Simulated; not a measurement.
# Bi_P in AgP2 (P2_1/c), charge +1, part 2 of 2

Aim: the structure, spin and electronic states of Bi_P in AgP2 (P2_1/c) with charge +1. The model is a cell of 48 host atoms with 1 P taken out and 1 Bi put in.

Plane-wave PAW DFT, PBEsol; relaxation and single points of a defect supercell at fixed charge in a uniform background.

So far: Starting point; Relaxation, PBEsol.

**3. Levels and charges at this geometry**

Level of this step: plane-wave PAW DFT, PBEsol; single point of a charged defect supercell on the structure relaxed with PBEsol.

This run also reports how far each state near the gap is spread, and the spin density at the nuclei.

The input, qp1_M3.point/input.yaml:

```yaml
crystal:
  checkpoint: "../qp1_M3.relax.run"
  host: checkpoint
total_charge: 1
basis:
  ecutwfc: 420
  xc_grid: 2
hamiltonian:
  xc: pbesol
kpoints:
  mp_grid: { grid: [1, 1, 1] }
magnetization:
  spin_polarized: true
  initial_magnetization: 3
  spin_locking: { lock_magnetization: hard }
scf:
  occupations: { method: fixed }
  max_iter: 100
output:
  forces: true
  eigenvalues: true
  charged_corrections:
    epsilon: [[14.66, 0.0, -0.04], [0.0, 16.75, 0.0], [-0.04, 0.0, 15.66]]
    static_epsilon: [15.1, 17.79, 16.13]
    defect_position: [0.254873, 0.502088, 0.341216]
  eigenstates: { localisation: true }
  populations: true
  efg: {}
checkpoint:
  read: "../qp1_M3.relax.run"
  write: "../qp1_M3.point.run"
  compress: false
  write_wavefunctions: false
  write_every: 100000
```

Run with:

```console
dft run input.yaml --threads 4 --pin off --max-ram 6594MiB --backend cpu --events-out ev --progress --plain --runs-dir out
```

Numbers of over 12 decimals in the logs are rounded to 6 here.

Output:

```text
[...]
crystal.checkpoint: the structure is that of <dir>, a `relax` run, at its step 11: its result, under pbesol at a charge of 1 e; 48 atoms read, 0 with a starting moment; crystal.structure_sha256 for this input is
Ag, Bi: output.efg is read without spin–orbit coupling, which moves field gradients at and beside such atoms by some per cent and up to a factor of two; PAW files take it under magnetization.noncollinear and magnetization.spin_orbit
[...]
Crystal: 48 atoms, lattice volume = 876.677 Å³
Basis set: ecut = 420 eV, 17181 PW (Γ), exchange–correlation on 180×128×180 points (8 copies of the dense FFT grid, shifted against one another)
Bands: 286, of which v1, the nominal top of the filled ones, is band 237 counted from 1 (236 counted from 0)
Symmetry: 1 space group operations
[...]
k-points: 1
[...]
Stability of the state it starts from, as read at its close in the collinear treatment: not read negative (Ritz values of 1 − χ₀K, real part plus size of imaginary part, from 1.1 to 1.4, by its mixing steps under no symmetry); [...]
Starting moments: Σ|m| = 3 μB on 48 of 48 sites; this step starts from the density that it was given
[...]
SCF iter   1: F=—  HF=-155550.090152 eV  |F-HF|=—  |Δ(HF+E_count)|=         —  Δρ=1.33e-6 (↑1.26e-6 ↓1.33e-6)  dr2=9.26e-8  dr2_m=1.89e-10  M=3.000 μB ∫|m|=3.039 μB  β_m=0.30  ethr=6.19e-11  ⟨swp⟩=3.5  Hψ=1425  notcnv=0
[...]
SCF iter   2: F=-155550.090152 eV  HF=-155550.090152 eV  |F-HF|=9.78e-9  |Δ(HF+E_count)|=   6.78e-9  Δρ=7.79e-7 (↑7.69e-7 ↓7.79e-7)  dr2=3.89e-8  dr2_m=8.09e-11  M=3.000 μB ∫|m|=3.039 μB  ethr=1.96e-11  ⟨swp⟩=2.0  Hψ=1053  notcnv=0
SCF 1 converged in 2 iterations: F = -155550.090152 eV  dr2 = 3.89e-8
[...]
SCF converged after 2 iterations
[...]
Magnetization: 3.0000 μB (238.0000 up, 235.0000 down)
Absolute magnetization: 3.0420 μB (∫|ρ↑−ρ↓|, with the PAW one-centre terms)
[...]
Per-site moments (μB) at R_I (Å): [(0.033093, 1.016226), (0.032496, 1.009286), (0.023323, 1.005710), [... 45 left out ...]
Free energy (F): -155550.090152 eV
[...]
Internal energy: -155550.090152 eV  (E = F + TS)
E sigma→0 (E₀):  -155550.090152 eV
Fermi energy:    11.088940 (↑ 11.596516, ↓ 10.360427) eV
[...]
--- Forces (eV/Å), atoms counted from 1 ---
  atom   1  Ag     0.00045743     0.00006828     0.00009344
  atom   2  Ag     0.00309063    -0.00180508     0.00179120
  [... 2 atoms left out ...]
  atom   5  Ag    -0.00009950     0.00246126     0.00167410
  [... 10 atoms left out ...]
  atom  16  Ag     0.00488717    -0.00079022     0.00261664
  [... 4 atoms left out ...]
  atom  21  P      0.01918530     0.00985281    -0.01138764
  [... 5 atoms left out ...]
  atom  27  P     -0.00171489    -0.00473176    -0.00277541
  [... 2 atoms left out ...]
  atom  30  Bi    -0.01432259    -0.00388843     0.01265936
  [... 3 atoms left out ...]
  atom  34  P      0.01284997    -0.00103207     0.00450973
  [... 2 atoms left out ...]
  atom  37  P      0.00860600     0.00199691    -0.00132894
  [... 3 atoms left out ...]
  atom  41  P     -0.00786125    -0.01021120     0.00635962
  [... 4 atoms left out ...]
  atom  46  P      0.00008942    -0.00536068     0.00148259
  [... 2 atoms left out ...]
  max |Σ_I F_I| component: 1.48e-5 eV/Å
--- PAW observables at the nuclei: V_zz in 10²¹ V/m², potentials from the cell's mean, atoms counted from 1 ---
  atom   1  Ag V_zz =    -6.203068   η = 0.6269   by run symmetry: allowed
            electrostatic potential = -7476.193910 V   contact ρ = 946997.590872 e/Å³   contact ρ_s (e/Å³): all electrons +0.577023, valence +0.652057
  [... 6 lines on atoms farther from the defect left out ...]
  atom   5  Ag V_zz =    -4.650912   η = 0.4957   by run symmetry: allowed
[...]
atom  16  Ag V_zz =    -9.401289   η = 0.6897   by run symmetry: allowed
[...]
atom  21  P  V_zz =    +4.739396   η = 0.7786   by run symmetry: allowed
[...]
atom  27  P  V_zz =    -5.990613   η = 0.4716   by run symmetry: allowed
[...]
atom  30  Bi V_zz =   -20.336745   η = 0.9289   by run symmetry: allowed
[...]
atom  34  P  V_zz =    +7.466328   η = 0.6087   by run symmetry: allowed
[...]
atom  37  P  V_zz =    +5.746477   η = 0.7636   by run symmetry: allowed
[...]
atom  41  P  V_zz =    +7.589246   η = 0.9911   by run symmetry: allowed
[...]
atom  46  P  V_zz =    -6.818138   η = 0.9269   by run symmetry: allowed
[...]
--- Charged-cell corrections in eV (Makov–Payne, q = +1.000 e, ε = [[14.660, 0.000, -0.040], [0.000, 16.750, 0.000], [-0.040, 0.000, 15.660]] of the electrons, [15.100, 17.790, 16.130] with the ions) ---
[...]
F Makov-Payne    = n/a  (the rows are of the electrons' constant alone; dft place-levels tells what screens the charge)
[...]
--- Band table (eV) ---
[...]
--- Löwdin populations: 48 sites ---
  site symbol       q [e]    m [muB]
     0     Ag     18.4471     0.0317
     1     Ag     18.4275     0.0283
  [... 2 atoms left out ...]
     4     Ag     18.4368     0.0324
  [... 10 atoms left out ...]
    15     Ag     18.4993     0.0571
  [... 4 atoms left out ...]
    20      P      5.0326     0.1458
  [... 5 atoms left out ...]
    26      P      4.9029     0.0697
  [... 2 atoms left out ...]
    29     Bi     14.6866     0.0954
  [... 3 atoms left out ...]
    33      P      5.3877     0.0738
  [... 2 atoms left out ...]
    36      P      5.3787     0.0810
  [... 3 atoms left out ...]
    40      P      5.2614     0.0478
  [... 4 atoms left out ...]
    45      P      5.2572     0.0718
  [... 2 atoms left out ...]
  spilling = 0.010305 (of n_electrons = 473.000000)
```

Elapsed: 9.2 s, on 4 threads of AMD EPYC 9R45, shared host; peak memory 1.8 GiB.

From eigenstates.tsv, first k-point; energies on the run's zero. The participation number counts the atoms that a state is spread over, of 48; bands count from 0.

| spin | band | energy (eV) | occupation | participation | largest share on | share |
| --- | --- | --- | --- | --- | --- | --- |
| down | 229 | 9.717 | 1.00 | 34.0 | P38 | 0.07 |
| down | 230 | 9.963 | 1.00 | 35.9 | P48 | 0.05 |
| down | 231 | 9.979 | 1.00 | 32.2 | P35 | 0.07 |
| down | 232 | 10.045 | 1.00 | 29.5 | P39 | 0.07 |
| down | 233 | 10.127 | 1.00 | 31.9 | P47 | 0.07 |
| down | 234 | 10.360 | 1.00 | 40.3 | P18 | 0.05 |
| down | 235 | 10.581 | 0.00 | 39.5 | P48 | 0.05 |
| down | 236 | 10.654 | 0.00 | 42.5 | P21 | 0.05 |
| down | 237 | 11.711 | 0.00 | 42.9 | Ag16 | 0.04 |
| down | 238 | 11.831 | 0.00 | 36.0 | Bi30 | 0.06 |
| down | 239 | 11.937 | 0.00 | 39.6 | P32 | 0.05 |
| up | 232 | 9.988 | 1.00 | 29.4 | P39 | 0.07 |
| up | 233 | 10.068 | 1.00 | 30.7 | P47 | 0.08 |
| up | 234 | 10.304 | 1.00 | 40.5 | P18 | 0.05 |
| up | 235 | 10.480 | 1.00 | 39.9 | P48 | 0.05 |
| up | 236 | 10.563 | 1.00 | 43.1 | P21 | 0.05 |
| up | 237 | 11.597 | 1.00 | 41.7 | P22 | 0.04 |
| up | 238 | 11.771 | 0.00 | 36.9 | Bi30 | 0.06 |
| up | 239 | 11.876 | 0.00 | 39.4 | Bi30 | 0.05 |
| up | 240 | 11.885 | 0.00 | 39.5 | P24 | 0.05 |
| up | 241 | 11.963 | 0.00 | 41.4 | P20 | 0.04 |
| up | 242 | 11.991 | 0.00 | 34.6 | P25 | 0.06 |

Under PBEsol at the zone centre alone, the highest filled state is spin up, spread over 42 of 48 atoms, and the lowest empty one, 1.02 eV below it, is spin down, spread over 39 of 48 atoms.

Valence electrons by atom (Löwdin), nearest atoms first, with the excess over far atoms of the same element, which can also hold differences between inequivalent host sites (the log counts sites from 0):

| atom | distance from the centre (Å) | electrons | excess |
| --- | --- | --- | --- |
| Bi30 | 0.41 | 14.687 | - |
| P37 | 2.36 | 5.379 | 0.287 |
| P21 | 2.44 | 5.033 | -0.059 |
| P34 | 2.53 | 5.388 | 0.296 |
| Ag16 | 3.23 | 18.499 | 0.062 |
| P46 | 3.44 | 5.257 | 0.165 |
| Ag1 | 3.48 | 18.447 | 0.010 |
| P27 | 3.49 | 4.903 | -0.189 |

The largest moments in the atoms' spheres: P21 0.06, P48 0.06, P38 0.05, P20 0.04, Ag11 0.04, P22 0.04 μB.

Contact couplings A = (2/3) μ0 ge μB gN μN ρs / (2S h), for each element's most abundant magnetic isotope:

| atom | isotope | distance from the centre (Å) | contact spin density (e/Å³) | A (MHz) |
| --- | --- | --- | --- | --- |
| Bi30 | 209Bi | 0.41 | 7.89 | 284.9 |
| P48 | 31P | 4.36 | 1.63 | 145.8 |
| P45 | 31P | 6.06 | 1.24 | 110.6 |
| P38 | 31P | 5.20 | 1.17 | 104.9 |
| P22 | 31P | 4.73 | 1.06 | 95.1 |
| P27 | 31P | 3.49 | 1.04 | 93.1 |
| P34 | 31P | 2.53 | 1.02 | 91.7 |
| P35 | 31P | 6.04 | 0.794 | 71.0 |
| P40 | 31P | 6.68 | 0.722 | 64.6 |
| P42 | 31P | 3.81 | 0.701 | 62.7 |

**4. Outcome**

```json
{
 "charge": "+1",
 "total moment": "3.00 μB, locked in the input",
 "energy over the lowest state of this charge, uncorrected": "1.11 eV",
 "energy gained in the first finished relaxation of this state as set up": "3.91 eV, from the randomly displaced start",
 "largest displacement from the ideal sites": "0.80 Å",
 "neighbours of Bi30": "P 2.60, P 2.63, P 2.65, Ag 2.88, P 3.40, P 3.42, Ag 3.43, Ag 3.48 Å",
 "move of Bi30 off its site": "0.42 Å",
 "highest filled state at the first k-point": "spin up, spread over 42 of 48 atoms",
 "lowest empty state at the first k-point": "1.02 eV below it, spin down, spread over 39 of 48 atoms"
}
```

At charge +1 the cell relaxes by 3.91 eV from its start (a figure that depends in part on that start) in its first finished relaxation; after the last one (PBEsol) atoms stand up to 0.80 Å from the ideal sites; at the first k-point the highest filled state is spread over 42 of 48 atoms and the lowest empty one lies 1.02 eV below it. Another run of this charge, with another spin or start, lies 1.11 eV lower under PBEsol at the zone centre alone, so this is not the ground state. The energy fell by 3.915 eV from the randomly displaced start; against the sites as typed, Ag16 ends farthest off, by 0.80 Å, once the mean shift is taken out. Under PBEsol the spin or a carrier reads as spread out; as far as it is, those hyperfine couplings shrink as the cell grows and aren't those of a centre alone. Limits: sampling at the zone centre alone can move energies of charged and open-shell states by tenths of an eV or more in cells of this size; PBEsol makes the gap too small and tends to spread out bound carriers; spin–orbit coupling, which can matter with heavy atoms, is left out.

[Logs are printed without paths, hosts, clocks, repeated set-up lines and the standing remarks that a program may print on its own settings, such as how far it seeks lower states.]

[Hosts, paths, dates, database ids (printed as entryN), source tags and the programs' standing remarks are cut or masked in the printed files.]

[A defect's name tells the site on which it was built; relaxed atoms can leave that site.]

[For some hosts the program warned that the k-mesh of the response run may be too coarse for force constants and the static dielectric constant; such warnings are not shown here.]
